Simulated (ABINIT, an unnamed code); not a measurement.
# SiO2 (P6_222): G0W0 on several meshes in ABINIT

How does the mesh move the gap of SiO2 (P6_222)?

Calculated with ABINIT 10.8.3; LDA and many-body steps on it, plane waves.

Most raw output is cut from this account.

The database entry behind the starting cell is an old determination (1926), so it need not match the best structure at ambient conditions.

## Step 1: Set-up

Symmetry: P6_222, No. 180, hexagonal system. The conventional cell has a = 5.013 Å, b = 5.013 Å, c = 5.470 Å, α = 90.00°, β = 90.00°, γ = 120.00°. Nearest to Si lie 4 O at 1.62 Å. O has 2 Si at 1.62 Å nearest. Farther neighbours and most contacts between anions are not listed.

The cell and positions come from the Crystallography Open Database and are kept as given unless a step says otherwise.

## Step 2: Empty states on the mesh, 3×3×2 mesh, 237 bands

This step: ABINIT 10.8.3; DFT, LDA, plane waves, norm-conserving pseudopotentials.

The sums over transitions need many empty states on a uniform mesh; this step solves for them.

File run.abi:

```
acell 3*1.0 Angstrom
rprim 
  5.013000000017 -0.000000000004 0.000000000000
  -2.506500000005 4.341385349188 0.000000000000
  0.000000000000 0.000000000000 5.470000000000
ntypat 2
znucl 14 8
natom 9
typat 1 1 1 2 2 2 2 2 2
xred 
  0.500000000000 0.500000000000 0.333333333333
  0.000000000000 0.500000000000 0.666666666667
  0.500000000000 0.000000000000 -0.000000000000
  0.197000000000 0.803000000000 0.833333333333
  0.394000000000 0.197000000000 0.166666666667
  0.197000000000 0.394000000000 0.500000000000
  0.803000000000 0.197000000000 0.833333333333
  0.606000000000 0.803000000000 0.166666666667
  0.803000000000 0.606000000000 0.500000000000
pp_dirpath "pseudos"
pseudos "Si.upf, O.upf"
ecut 36
ngkpt 3 3 2
nshiftk 1
shiftk 0 0 0
kptopt 1
chksymbreak 0
iscf -2
irdden 1
istwfk *1
nband 237
nbdbuf 20
tolwfr 1e-09
nstep 60
prtvol 0
indata_prefix "in"
outdata_prefix "out"
tmpdata_prefix "tmp"
```

Started as:

```bash
$ OMP_NUM_THREADS=1 mpirun -n 4 abinit run.abi > log
```

It took 2.5 min on 4 MPI ranks of Arm Neoverse V2, shared host; peak memory 0.55 GiB.

This step gave:

- gap: 5.373 eV
- k of the valence top: 0, 0, 0.5
- k of the conduction bottom: 0, 0, 0
- least direct gap: 5.488 eV
- k points computed: 6
- lowest point of the top converged band, above the valence top: 74.7948 eV

On this mesh the gap is 5.373 eV.

The density comes from a self-consistent run that is not shown.

## Step 3: Screening, 3×3×2 mesh, 102 bands, screening to 114.3 eV

The RPA dielectric matrix is built and inverted for each q.

This step: RPA screening on LDA, plane waves, norm-conserving pseudopotentials.

run.abi, as its differences from that of step 2:

```diff
@@ -27,10 +27,11 @@
 chksymbreak 0
-iscf -2
-irdden 1
 istwfk *1
-nband 237
-nbdbuf 20
-tolwfr 1e-09
-nstep 60
-prtvol 0
+occopt 1
+irdwfk 1
+optdriver 3
+nband 102
+ecuteps 4.2
+inclvkb 2
+awtr 1
+symchi 1
 indata_prefix "in"
```

It took 48 s on 4 MPI ranks; peak memory 1.7 GiB; 3.2 min of CPU time.

This step gave:

* ε∞ with local fields, on this mesh, along the program's q direction: 2.355
* the same without local fields: 2.547
* plasma frequency: 23.58 eV
* plane waves in the screening matrix: 339

Local fields lower ε∞ by 8 %. On a Γ-centred mesh this coarse the value itself is usually too large, while a short band sum pulls it down.

## Step 4: 3×3×2

The self-energy is evaluated for the states that the input lists, and the levels follow from it, in one-shot runs by the linearised quasiparticle equation.

This step: G0W0 on LDA, plane waves, norm-conserving pseudopotentials.

run.abi, as its differences from that of step 3:

```diff
@@ -30,8 +30,17 @@
 irdwfk 1
-optdriver 3
+optdriver 4
 nband 102
+gwcalctyp 0
+ecutsigx 36
+symsigma 1
+nkptgw 2
+kptgw 
+  0.0000000000 0.0000000000 0.5000000000
+  0.0000000000 0.0000000000 0.0000000000
+bdgw 
+  23 26
+  22 27
 ecuteps 4.2
-inclvkb 2
-awtr 1
-symchi 1
+irdscr 1
+ppmodel 1
 indata_prefix "in"
```

The job ended after 10 s (4 MPI ranks; peak memory 1.2 GiB; 41 s of CPU time).

This step gave:

| Property | Result |
| --- | --- |
| G0W0 gap on the points computed | 8.222 eV |
| starting gap on the mesh | 5.373 eV |
| k of the valence top | 0, 0, 0.5 |
| k of the conduction bottom | 0, 0, 0 |
| Z at the valence top | 0.813 |
| Z at the conduction bottom | 0.872 |
| least direct G0W0 gap on the computed points | 8.336 eV |

The gap on the mesh goes from 5.37 eV to 8.22 eV, a correction of +2.85 eV.

## Step 5: Empty states on the mesh, 3×3×1 mesh, 112 bands

This step: DFT, LDA, plane waves, norm-conserving pseudopotentials.

run.abi, as its differences from that of step 4:

```diff
@@ -22,3 +22,3 @@
 ecut 36
-ngkpt 3 3 2
+ngkpt 3 3 1
 nshiftk 1
@@ -27,20 +27,10 @@
 chksymbreak 0
+iscf -2
+irdden 1
 istwfk *1
-occopt 1
-irdwfk 1
-optdriver 4
-nband 102
-gwcalctyp 0
-ecutsigx 36
-symsigma 1
-nkptgw 2
-kptgw 
-  0.0000000000 0.0000000000 0.5000000000
-  0.0000000000 0.0000000000 0.0000000000
-bdgw 
-  23 26
-  22 27
-ecuteps 4.2
-irdscr 1
-ppmodel 1
+nband 112
+nbdbuf 10
+tolwfr 1e-09
+nstep 60
+prtvol 0
 indata_prefix "in"
```

Run time: 25 s. Hardware: 4 MPI ranks; peak memory 0.37 GiB; 98 s of CPU time.

This step gave:

```
gap                                                           : 5.462 eV
k of the valence top                                          : 0.3333, 0.3333, 0
k of the conduction bottom                                    : 0, 0, 0
least direct gap                                              : 5.488 eV
k points computed                                             : 3
lowest point of the top converged band, above the valence top : 40.29 eV
```

On this mesh the gap is 5.462 eV.

## Step 6: Screening, 3×3×1 mesh, 102 bands, screening to 114.3 eV

This step: RPA screening on LDA, plane waves, norm-conserving pseudopotentials.

run.abi, as its differences from that of step 5:

```diff
@@ -27,10 +27,11 @@
 chksymbreak 0
-iscf -2
-irdden 1
 istwfk *1
-nband 112
-nbdbuf 10
-tolwfr 1e-09
-nstep 60
-prtvol 0
+occopt 1
+irdwfk 1
+optdriver 3
+nband 102
+ecuteps 4.2
+inclvkb 2
+awtr 1
+symchi 1
 indata_prefix "in"
```

Run time: 19 s. Hardware: 4 MPI ranks; peak memory 1.1 GiB; 75 s of CPU time.

Numbers from this step:

```yaml
eps_infinity_with_local_fields_on_this_mesh_along_the_program_s_q_direction: 2.360
the_same_without_local_fields: 2.549
plasma_frequency: 23.58 eV
plane_waves_in_the_screening_matrix: 339
```

## Step 7: 3×3×1

This step: G0W0 on LDA, plane waves, norm-conserving pseudopotentials.

run.abi, as its differences from that of step 6:

```diff
@@ -30,8 +30,17 @@
 irdwfk 1
-optdriver 3
+optdriver 4
 nband 102
+gwcalctyp 0
+ecutsigx 36
+symsigma 1
+nkptgw 2
+kptgw 
+  0.3333333333 0.3333333333 0.0000000000
+  0.0000000000 0.0000000000 0.0000000000
+bdgw 
+  22 26
+  22 27
 ecuteps 4.2
-inclvkb 2
-awtr 1
-symchi 1
+irdscr 1
+ppmodel 1
 indata_prefix "in"
```

Elapsed: 7.2 s, on 4 MPI ranks; peak memory 0.8 GiB; 29 s of CPU time.

Numbers from this step:

- G0W0 gap on the points computed: 8.237 eV
- starting gap on the mesh: 5.462 eV
- k of the valence top: 0.3333, 0.3333, 0
- k of the conduction bottom: 0, 0, 0
- Z at the valence top: 0.813
- Z at the conduction bottom: 0.872
- least direct G0W0 gap on the computed points: 8.24 eV

Against G0W0 in ABINIT (3×3×2 mesh, 102 bands, screening to 114.3 eV, Godby-Needs plasmon pole), the gap moves by +0.015 eV.

## Step 8: The runs together

Times are wall times on 4 MPI ranks of Arm Neoverse V2, shared host, good to a factor of about two. A run's time includes the screening step that it read.

```
  run   mesh  bands  screening cutoff (eV)  DFT gap (eV)  gap on the mesh (eV)  direct (eV)  ε∞ used  time
3×3×2  3×3×2    102                  114.3         5.373                 8.222        8.336     2.36  58 s
3×3×1  3×3×1    102                  114.3         5.462                 8.237        8.240     2.36  26 s
```

## Step 9: Results

* 3×3×2: 8.222 eV
* 3×3×1: 8.237 eV
* known limits: not at the basis limit; coarse k mesh

**Reading.** 3×3×1: +0.015 eV against 3×3×2, +0.089 eV of it in the start. Bands and cutoff are finite, so the gap is not at the basis limit. The miss can reach some tenths of an eV and take either sign; the mesh is an error of its own. In the G0W0 runs levels were corrected at 2 k points alone, so a gap called «on the mesh» is the least over those, and an edge elsewhere would be missed. The 3×3×2 mesh is coarse for this cell, which bears on the long-range parts of exchange and screening.

[Paths, hosts, dates, memory and timing lines, banners, echoed tables and standing remarks are left out of the program output.]

[Logs are printed without paths, hosts, clocks, repeated set-up lines and the standing remarks that a program may print on its own settings, such as how far it seeks lower states.]

[Runs of the session that timed out or met a known fault of the program may be left out.]

[Hosts, paths, dates, database ids (printed as entryN), source tags and the programs' standing remarks are cut or masked in the printed files.]

[G0W0 gaps are taken among the corrected bands and points alone; a level outside them can change the order at an edge.]

[Where the unnamed code stands beside ABINIT at settings called matched, ABINIT's density can come from a denser mesh and the files from another edition; pairs whose starting gaps differed by over 0.03 eV were left out, so agreement reads better than it is.]
